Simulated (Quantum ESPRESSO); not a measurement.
# Monolayer T-TaSe2: surface electronic structure, part 4 of 7

How far below the vacuum do the levels of monolayer T-TaSe2 lie, and where along the normal do they sit? The plain 1×1 cell leaves out the charge-density wave that the real sheet forms. Spin–orbit coupling is left out of the bands unless a step names it.

Quantum ESPRESSO 7.5; DFT, PBEsol, plane waves, ultrasoft GBRV pseudopotentials, scalar-relativistic.

So far, work function, upper face (eV): step 5 (planar potential and vacuum level) 4.70.

### Step 6. Bands by layer

The bands are solved at chosen points on the fixed potential, and their plane-wave coefficients give each state's share by layer.

The input, bands.in:

```
&control
  calculation = 'bands'
  prefix = 'pes'
  outdir = './tmp'
  pseudo_dir = './pp'
  verbosity = 'high'
/
&system
  ibrav = 0
  nat = 3
  ntyp = 2
  ecutwfc = 40.0
  ecutrho = 200.0
  occupations = 'smearing'
  nbnd = 21
  smearing = 'fd'
  degauss = 0.00367
  nspin = 2
  starting_magnetization(2) = -0.046
/
&electrons
  conv_thr = 3e-09
  mixing_beta = 0.3
  electron_maxstep = 120
  mixing_mode = 'local-TF'
  diago_full_acc = .true.
/
ATOMIC_SPECIES
Se 78.9710 se_pbesol_v1.uspp.F.UPF
Ta 180.9479 ta_pbesol_v1.uspp.F.UPF
CELL_PARAMETERS angstrom
 3.492970690 0.000000000 0.000000000
 -1.746485350 3.024999940 0.000000000
 0.000000000 0.000000000 18.269612950
ATOMIC_POSITIONS crystal
Se 0.666666670 0.333333330 0.588869380
Ta 0.000000000 0.000000000 0.500002330
Se 0.333333330 0.666666670 0.411138310
K_POINTS crystal
48
 0.33333333 0.33333333 0.00000000 1
 0.31666667 0.31666667 0.00000000 1
 0.30000000 0.30000000 0.00000000 1
 0.28333333 0.28333333 0.00000000 1
 0.26666667 0.26666667 0.00000000 1
 0.25000000 0.25000000 0.00000000 1
 ! [... 40 more points ...]
 0.36666667 0.26666667 0.00000000 1
 0.35000000 0.30000000 0.00000000 1
```

Launch:

```bash
$ OMP_NUM_THREADS=1 mpirun -n 8 pw.x -nk 8 -in bands.in > bands.out
```

The log of the run:

```text
[banner, memory and clock lines left out]
Program PWSCF v.7.5 starts

          URL

     Atomic positions and unit cell read from directory:
     ./tmp/pes.save/

     Message from routine setup:
     using ibrav=0 with symmetry is DISCOURAGED, use correct ibrav instead

     G-vector sticks info

     bravais-lattice index     =            0
     lattice parameter (alat)  =       6.6008  a.u.
     unit-cell volume          =    1302.7055 (a.u.)^3
     number of atoms/cell      =            3
     number of atomic types    =            2
     number of electrons       =        25.00
     number of Kohn-Sham states=           21
     kinetic-energy cutoff     =      40.0000  Ry
     charge density cutoff     =     200.0000  Ry
     Exchange-correlation= SLA  PW   PSX  PSC
                           (   1   4  10   8   0   0   0)

     celldm(1)=   6.600758  celldm(2)=   0.000000  celldm(3)=   0.000000
     celldm(4)=   0.000000  celldm(5)=   0.000000  celldm(6)=   0.000000

     crystal axes: (cart. coord. in units of alat)
               a(1) = (   1.000000   0.000000   0.000000 )
               a(2) = (  -0.500000   0.866025   0.000000 )
               a(3) = (   0.000000   0.000000   5.230394 )

     reciprocal axes: (cart. coord. in units 2 pi/alat)
               b(1) = (  1.000000  0.577351 -0.000000 )
               b(2) = (  0.000000  1.154701  0.000000 )
               b(3) = (  0.000000 -0.000000  0.191190 )

     PseudoPot. # 1 for Se read from file:
     ./pp/se_pbesol_v1.uspp.F.UPF
     Pseudo is Ultrasoft + core correction, Zval =  6.0
     Generated by new atomic code, or converted to UPF format
     Using radial grid of  877 points,  6 beta functions with:
                l(1) =   0
                l(2) =   0
                l(3) =   1
                l(4) =   1
                l(5) =   2
                l(6) =   2
     Q(r) pseudized with  8 coefficients,  rinner =    1.300   1.300   1.300
                                                       1.300   1.300

     PseudoPot. # 2 for Ta read from file:
     ./pp/ta_pbesol_v1.uspp.F.UPF
     Pseudo is Ultrasoft + core correction, Zval = 13.0
     Generated by new atomic code, or converted to UPF format
     Using radial grid of  921 points,  7 beta functions with:
                l(1) =   0
                l(2) =   0
                l(3) =   1
                l(4) =   1
                l(5) =   2
                l(6) =   2
                l(7) =   3
     Q(r) pseudized with  6 coefficients,  rinner =    1.300   1.300   1.300
                                                       1.300   1.300   1.300
                                                       1.300

     atomic species   valence    mass     pseudopotential
     Se                6.00    78.97100     Se( 1.00)
     Ta               13.00   180.94790     Ta( 1.00)

     Starting magnetic structure
     atomic species   magnetization
     Se              0.000
     Ta             -0.046

     12 Sym. Ops., with inversion, found

                                    s                        frac. trans.

      isym =  1     identity

 cryst.   s( 1) = (     1          0          0      )
                  (     0          1          0      )
                  (     0          0          1      )

 cart.    s( 1) = (  1.0000000  0.0000000  0.0000000 )
                  (  0.0000000  1.0000000  0.0000000 )
                  (  0.0000000  0.0000000  1.0000000 )

      isym =  2     180 deg rotation - cart. axis [1,0,0]

 cryst.   s( 2) = (     1          0          0      )
                  (    -1         -1          0      )
                  (     0          0         -1      )

 cart.    s( 2) = (  1.0000000  0.0000000  0.0000000 )
                  (  0.0000000 -1.0000000  0.0000000 )
                  (  0.0000000  0.0000000 -1.0000000 )

      isym =  3     120 deg rotation - cryst. axis [0,0,1]

 cryst.   s( 3) = (     0          1          0      )
                  (    -1         -1          0      )
                  (     0          0          1      )

 cart.    s( 3) = ( -0.5000000 -0.8660258  0.0000000 )
                  (  0.8660250 -0.5000000  0.0000000 )
                  (  0.0000000  0.0000000  1.0000000 )

      isym =  4     120 deg rotation - cryst. axis [0,0,-1]

 cryst.   s( 4) = (    -1         -1          0      )
                  (     1          0          0      )
                  (     0          0          1      )

 cart.    s( 4) = ( -0.5000000  0.8660258  0.0000000 )
                  ( -0.8660250 -0.5000000  0.0000000 )
                  (  0.0000000  0.0000000  1.0000000 )

      isym =  5     180 deg rotation - cryst. axis [0,1,0]

 cryst.   s( 5) = (    -1         -1          0      )
[...]
cart.    s( 5) = ( -0.5000000 -0.8660258  0.0000000 )
[...]
isym =  6     180 deg rotation - cryst. axis [1,1,0]

 cryst.   s( 6) = (     0          1          0      )
[...]
cart.    s( 6) = ( -0.5000000  0.8660258  0.0000000 )
[...]
isym =  7     inversion

 cryst.   s( 7) = (    -1          0          0      )
[...]
cart.    s( 7) = ( -1.0000000 -0.0000000  0.0000000 )
[...]
isym =  8     inv. 180 deg rotation - cart. axis [1,0,0]

 cryst.   s( 8) = (    -1          0          0      )
[...]
cart.    s( 8) = ( -1.0000000 -0.0000000  0.0000000 )
[...]
isym =  9     inv. 120 deg rotation - cryst. axis [0,0,1]

 cryst.   s( 9) = (     0         -1          0      )
[...]
cart.    s( 9) = (  0.5000000  0.8660258  0.0000000 )
[...]
isym = 10     inv. 120 deg rotation - cryst. axis [0,0,-1]

 cryst.   s(10) = (     1          1          0      )
[...]
cart.    s(10) = (  0.5000000 -0.8660258  0.0000000 )
[...]
isym = 11     inv. 180 deg rotation - cryst. axis [0,1,0]

 cryst.   s(11) = (     1          1          0      )
                  (     0         -1          0      )
                  (     0          0          1      )

 cart.    s(11) = (  0.5000000  0.8660258  0.0000000 )
                  (  0.8660250 -0.5000000  0.0000000 )
                  (  0.0000000  0.0000000  1.0000000 )

      isym = 12     inv. 180 deg rotation - cryst. axis [1,1,0]

 cryst.   s(12) = (     0         -1          0      )
                  (    -1          0          0      )
                  (     0          0          1      )

 cart.    s(12) = (  0.5000000 -0.8660258  0.0000000 )
                  ( -0.8660250 -0.5000000  0.0000000 )
                  (  0.0000000  0.0000000  1.0000000 )

[...]
k(   13) = (   0.1333333   0.2309402   0.0000000), wk =   0.0208333
        k(   14) = (   0.1166667   0.2020727   0.0000000), wk =   0.0208333
        k(   15) = (   0.1000000   0.1732052   0.0000000), wk =   0.0208333
        k(   16) = (   0.0833333   0.1443376   0.0000000), wk =   0.0208333
[...]
cryst. coord.
[...]
k(   41) = (   0.4666667   0.0666667   0.0000000), wk =   0.0208333
        k(   42) = (   0.4500000   0.1000000   0.0000000), wk =   0.0208333
        k(   43) = (   0.4333333   0.1333333   0.0000000), wk =   0.0208333
        k(   44) = (   0.4166667   0.1666667   0.0000000), wk =   0.0208333
        k(   45) = (   0.4000000   0.2000000   0.0000000), wk =   0.0208333
        k(   46) = (   0.3833333   0.2333333   0.0000000), wk =   0.0208333
        k(   47) = (   0.3666667   0.2666667   0.0000000), wk =   0.0208333
        k(   48) = (   0.3500000   0.3000000   0.0000000), wk =   0.0208333

     Dense  grid:    62273 G-vectors     FFT dimensions: (  30,  30, 160)

     Smooth grid:    44485 G-vectors     FFT dimensions: (  27,  27, 144)

     Dynamical RAM for                 wfc:       1.78 MB

     Dynamical RAM for     wfc (w. buffer):       1.78 MB

     Dynamical RAM for           str. fact:       1.90 MB

     Dynamical RAM for           local pot:       0.00 MB

     Dynamical RAM for          nlocal pot:       5.18 MB

     Dynamical RAM for                qrad:       4.24 MB

     Dynamical RAM for          rho,v,vnew:      12.29 MB

     Dynamical RAM for           G-vectors:       3.90 MB

     Dynamical RAM for          h,s,v(r/c):       0.08 MB

     Dynamical RAM for          <psi|beta>:       0.02 MB

     Dynamical RAM for                 psi:       3.57 MB

     Dynamical RAM for                hpsi:       3.57 MB

     Dynamical RAM for                spsi:       3.57 MB

     Dynamical RAM for      wfcinit/wfcrot:       3.58 MB

     Dynamical RAM for           addusdens:      43.83 MB

     Generating pointlists ...
     new r_m :   0.3057 (alat units)  2.0181 (a.u.) for type    1
     new r_m :   0.3057 (alat units)  2.0181 (a.u.) for type    2

     The potential is recalculated from file :
     ./tmp/pes.save/charge-density

     negative rho (up, down):  4.852E-02 4.852E-02
     Starting wfcs are   21 randomized atomic wfcs

     Band Structure Calculation
     Davidson diagonalization with overlap

     Computing kpt #:     1  of    12 on this pool

     Computing kpt #:     2  of    12 on this pool

     Computing kpt #:     3  of    12 on this pool

     Computing kpt #:     4  of    12 on this pool

     Computing kpt #:     5  of    12 on this pool

     Computing kpt #:     6  of    12 on this pool

     Computing kpt #:     7  of    12 on this pool

     Computing kpt #:     8  of    12 on this pool

     Computing kpt #:     9  of    12 on this pool

     Computing kpt #:    10  of    12 on this pool

     Computing kpt #:    11  of    12 on this pool

     Computing kpt #:    12  of    12 on this pool

     ethr =  1.20E-11,  avg # of iterations = 71.6

     End of band structure calculation

 ------ SPIN UP ------------

          k = 0.3333 0.5774 0.0000 (  5550 PWs)   bands (ev):

   -68.5182 -35.0858 -35.0858 -34.8903 -12.5981 -12.5881  -4.9682  -4.6475
    -4.6392  -3.0535  -3.0457  -3.0369   1.5219   1.7941   1.7951   4.2932
     4.2957   5.9979   7.8978   7.8979   8.3340

          k = 0.3167 0.5485 0.0000 (  5559 PWs)   bands (ev):

   -68.5182 -35.0946 -35.0761 -34.8905 -12.6192 -12.5783  -5.0618  -4.6472
    -4.5102  -3.1650  -3.0345  -2.9338   1.4511   1.6832   1.9892   4.0570
     4.5316   6.0129   7.7668   7.7686   8.5521

          k = 0.3000 0.5196 0.0000 (  5561 PWs)   bands (ev):

   -68.5183 -35.1014 -35.0661 -34.8910 -12.6477 -12.5863  -5.1818  -4.6433
    -4.2869  -3.2602  -3.0549  -2.8091   1.3530   1.5808   2.2189   3.8252
     4.7672   6.0526   7.5050   7.5843   8.7355

          k = 0.2833 0.4907 0.0000 (  5567 PWs)   bands (ev):

   -68.5184 -35.1057 -35.0563 -34.8920 -12.6795 -12.6191  -5.2539  -4.6353
    -4.0481  -3.3203  -3.1144  -2.6693   1.2645   1.4883   2.4228   3.6260
     4.9734   6.1123   7.2643   7.3841   8.3218

          k = 0.2667 0.4619 0.0000 (  5557 PWs)   bands (ev):

   -68.5187 -35.1076 -35.0463 -34.8933 -12.7143 -12.6777  -5.2662  -4.6264
    -3.8102  -3.3374  -3.2105  -2.5163   1.1803   1.4056   2.5731   3.4805
     5.1140   6.1912   7.0860   7.1967   7.9473

          k = 0.2500 0.4330 0.0000 (  5571 PWs)   bands (ev):

   -68.5190 -35.1070 -35.0366 -34.8950 -12.7647 -12.7486  -5.2176  -4.6176
    -3.5932  -3.3267  -3.3065  -2.3521   1.0890   1.3318   2.6586   3.3909
     5.1521   6.2887   6.9860   7.0278   7.6382

          k = 0.2333 0.4041 0.0000 (  5571 PWs)   bands (ev):

   -68.5194 -35.1034 -35.0271 -34.8972 -12.8707 -12.7887  -5.1116  -4.6068
    -3.5537  -3.3022  -3.2297  -2.1797   0.9831   1.2669   2.6951   3.3330
     5.0771   6.3956   6.8438   6.9341   7.4337

          k = 0.2167 0.3753 0.0000 (  5567 PWs)   bands (ev):

   -68.5199 -35.0972 -35.0180 -34.8998 -12.9969 -12.8288  -4.9573  -4.5893
    -3.7036  -3.1216  -3.1085  -2.0031   0.8648   1.2116   2.6970   3.2884
     4.9136   6.4322   6.6912   6.8509   7.2984

          k = 0.2000 0.3464 0.0000 (  5575 PWs)   bands (ev):

[...]
4.6963   6.2306   6.6854   6.7609   7.1257

          k = 0.1833 0.3175 0.0000 (  5553 PWs)   bands (ev):

[...]
4.4526   5.9652   6.4570   6.8433   6.9670

          k = 0.1667 0.2887 0.0000 (  5557 PWs)   bands (ev):

[...]
4.2014   5.7039   6.2035   6.6414   7.0882

          k = 0.1500 0.2598 0.0000 (  5559 PWs)   bands (ev):

[...]
3.9599   5.4584   5.9496   6.4076   7.2272

          k = 0.1333 0.2309 0.0000 (  5569 PWs)   bands (ev):

[...]
3.7469   5.2319   5.7086   6.1791   7.3171

          k = 0.1167 0.2021 0.0000 (  5583 PWs)   bands (ev):

[...]
3.7912   5.0251   5.4873   5.9578   7.3183

          k = 0.1000 0.1732 0.0000 (  5595 PWs)   bands (ev):

[...]
3.9245   4.8372   5.2896   5.7423   7.1691

          k = 0.0833 0.1443 0.0000 (  5609 PWs)   bands (ev):

[...]
4.0456   4.6659   5.1173   5.5316   6.8550

[...]
------ SPIN DOWN ----------

[...]
k = 0.4667 0.3464 0.0000 (  5546 PWs)   bands (ev):

[...]
4.4663   5.1985   5.8898   7.2742   8.1697

          k = 0.4500 0.3753 0.0000 (  5562 PWs)   bands (ev):

[...]
4.5679   5.4495   5.9868   7.6108   8.1968

          k = 0.4333 0.4041 0.0000 (  5562 PWs)   bands (ev):

[...]
4.6683   5.7499   6.1000   7.9641   8.0627

          k = 0.4167 0.4330 0.0000 (  5554 PWs)   bands (ev):

[...]
4.7446   6.0894   6.1879   7.9334   8.2499

          k = 0.4000 0.4619 0.0000 (  5548 PWs)   bands (ev):

   -68.5185 -35.1196 -35.0410 -34.8921 -12.7774 -12.5244  -5.6386  -4.5433
    -3.6737  -3.2721  -3.1794  -2.5163   0.6730   2.2142   2.3157   3.7581
     4.7798   6.2050   6.4570   7.8789   8.4590

          k = 0.3833 0.4907 0.0000 (  5554 PWs)   bands (ev):

   -68.5184 -35.1123 -35.0526 -34.8915 -12.7221 -12.5367  -5.4643  -4.5773
    -3.9382  -3.2495  -3.1989  -2.6341   0.9141   2.1322   2.1422   3.7888
     4.7589   6.1500   6.8428   7.9016   8.6179

          k = 0.3667 0.5196 0.0000 (  5566 PWs)   bands (ev):

   -68.5183 -35.1040 -35.0645 -34.8910 -12.6698 -12.5521  -5.2744  -4.6075
    -4.2406  -3.2024  -3.1489  -2.7681   1.1569   1.9702   2.0277   3.9017
     4.6686   6.0716   7.2365   7.9467   8.6542

          k = 0.3500 0.5485 0.0000 (  5562 PWs)   bands (ev):

   -68.5182 -35.0952 -35.0757 -34.8906 -12.6254 -12.5705  -5.0827  -4.6302
    -4.5075  -3.1328  -3.0919  -2.9082   1.3911   1.8207   1.9116   4.0775
     4.5078   6.0158   7.6207   7.9564   8.4935

     XML data file, pseudopotentials, collected wavefunctions

                                        0.00s GPU  (     810 calls)
```

Run time: 42 s. Hardware: 8 MPI ranks of Arm Neoverse V2, shared host; 5.6 min of CPU time.

A(k,E), total, spin up over k along the path and E. Zero: Fermi level.

Ten even steps from '_' (0.03 eV⁻¹) to '@' (4.79 eV⁻¹), each cell a mean:
```
..::..____..::::____________________..==++----::::--==++--..
**--..________::::..__________..--++++::..____________..==**
--==++==--::::::--==::______::++==..____________________::--
____..------::::..::++==::==++::______________________::..__
__________::::--------**@@**--::..__________________::..____
____________________..==**++....::::..____________::..______
____________________::--..----..__..::--::......::__________
________________..::--______----::......::::----..__________
____________::------::______::----====----------..__________
________..::....--==--::..::--==..::--::....__..::..________
____..::::..::----..__..::::__..::____..----------==::..____
------....==++--::::::::--::::::==--::::::::......::--------
##**++++**--..::::..--======--....--....::----------++****##
....--++--..::::..::::______::::....::..::----------==--....
..::::....--::::::..__________..::::----::............::::..
++==------++++::__________________..--------------------==++
==--::::--::..::::______________..::--::..____________..::==
....::::________..::::......::::..____..::..__________::::..
____________________..::::::..____________::::....::::..____
____________________________________________..::::..________
____________________________________________________________
____________________________________________________________
```
Columns: k along the path (Å⁻¹) from 0 to 2.84; rows upwards: E (eV) from -7.7 to 2.13.

A(k,E), total, spin dn over k along the path and E. Zero: Fermi level.

Values in eV⁻¹, 12 rows by 16 columns, each cell a mean:
```
1.67 0.67 0.37 0.87 0.81 0.21 0.12 0.15 0.46 1.53 1.86 1.21 0.85 1.01 1.72 1.92
1.53 1.87 1.55 1.15 1.47 1.80 0.60 1.35 1.80 0.71 0.21 0.11 0.09 0.12 0.46 1.27
0.13 0.21 0.65 1.09 1.13 1.48 3.62 2.18 1.03 0.38 0.14 0.10 0.10 0.46 0.77 0.15
0.07 0.08 0.11 0.18 0.28 1.12 1.39 1.63 0.78 0.96 1.03 0.89 0.83 0.70 0.11 0.07
0.08 0.10 0.23 0.88 1.38 1.46 0.27 0.77 1.69 1.68 1.24 1.31 1.34 0.29 0.10 0.08
0.23 0.62 1.04 1.07 1.64 1.05 1.12 1.04 1.13 0.74 1.17 1.05 1.05 1.56 0.61 0.23
2.66 1.88 1.86 1.60 1.29 1.32 1.94 1.63 1.32 1.51 1.15 1.32 1.29 1.46 2.19 2.67
0.79 1.93 1.52 1.19 0.95 0.90 0.31 0.61 1.01 1.03 1.20 1.24 1.30 1.42 1.71 0.81
2.22 1.32 1.69 1.95 0.77 0.16 0.10 0.12 0.33 1.36 1.40 1.09 1.07 1.07 1.17 2.17
0.96 1.07 0.62 0.26 0.80 0.93 0.76 0.85 0.96 0.58 0.84 0.61 0.22 0.29 0.87 0.97
0.10 0.11 0.08 0.06 0.08 0.18 0.35 0.26 0.11 0.07 0.09 0.60 0.97 0.91 0.37 0.10
0.04 0.04 0.03 0.03 0.03 0.04 0.04 0.04 0.03 0.03 0.04 0.06 0.09 0.08 0.05 0.04
```
Columns: k along the path (Å⁻¹) from 0 to 2.84; rows upwards: E (eV) from -7.7 to 2.13.

A(k,E), top over k along the path and E. Zero: Fermi level.

Ten even steps from '0' (0.01 eV⁻¹) to '9' (2.20 eV⁻¹), each cell a mean:
```
010000110000000000122000001110
310000012100000023310000000023
123322123320002431000000000011
000122211243134100000000000100
000001111224742100000000001000
000000000004851111000000020000
000000000024143101121111200000
000000011341003331111222100000
000001344430002445444444200000
000024224543123522442111310000
001431243102321120124433463100
454225532211221243222222134444
986673122123332113112333346789
124642221210001211312333344421
123113322100000022342122211231
653335520000000001334444444456
542342122000000012321000000135
123210001221112210012100001221
000000000012221000000221123100
000000000000000000000012210000
000000000000000000000000000000
000000000000000000000000000000
```
Columns: k along the path (Å⁻¹) from 0 to 2.84; rows upwards: E (eV) from -7.7 to 2.13.

A(k,E), middle over k along the path and E. Zero: Fermi level.

Ten even steps from '0' (0.02 eV⁻¹) to '9' (4.95 eV⁻¹), each cell a mean:
```
143111320000000001257655557841
841000023100000035631100001268
566432223420002542000000000035
011343221244244100000000000220
000012333336963210000000002100
000000000012331122100000021000
000000000012012101232111200000
000000000120001111011222000000
000000011110001112211111000000
000001012211011100110000100000
000100121001110010001111121000
121002321222322232211111111121
443331011134443111111222222344
011321110220001210112222223210
011012112100000022221011100110
322223420000000001221111111123
211121122000000012220000000012
001100001221112210001000000110
000000000012221000000110011000
000000000000000000000001100000
000000000000000000000000000000
000000000000000000000000000000
```
Columns: k along the path (Å⁻¹) from 0 to 2.84; rows upwards: E (eV) from -7.7 to 2.13.

(Part 4 of 7 ends here.)

[Logs are printed without paths, hosts, clocks, repeated set-up lines and the standing remarks that a program may print on its own settings, such as how far it seeks lower states.]

[Hosts, paths, dates, database ids (printed as entryN), source tags and the programs' standing remarks are cut or masked in the printed files.]

[Maps of the electrostatic potential energy from the unnamed code leave out the sawtooth potential of an applied field or a dipole correction, so their vacuum need not be flat; work functions include it.]
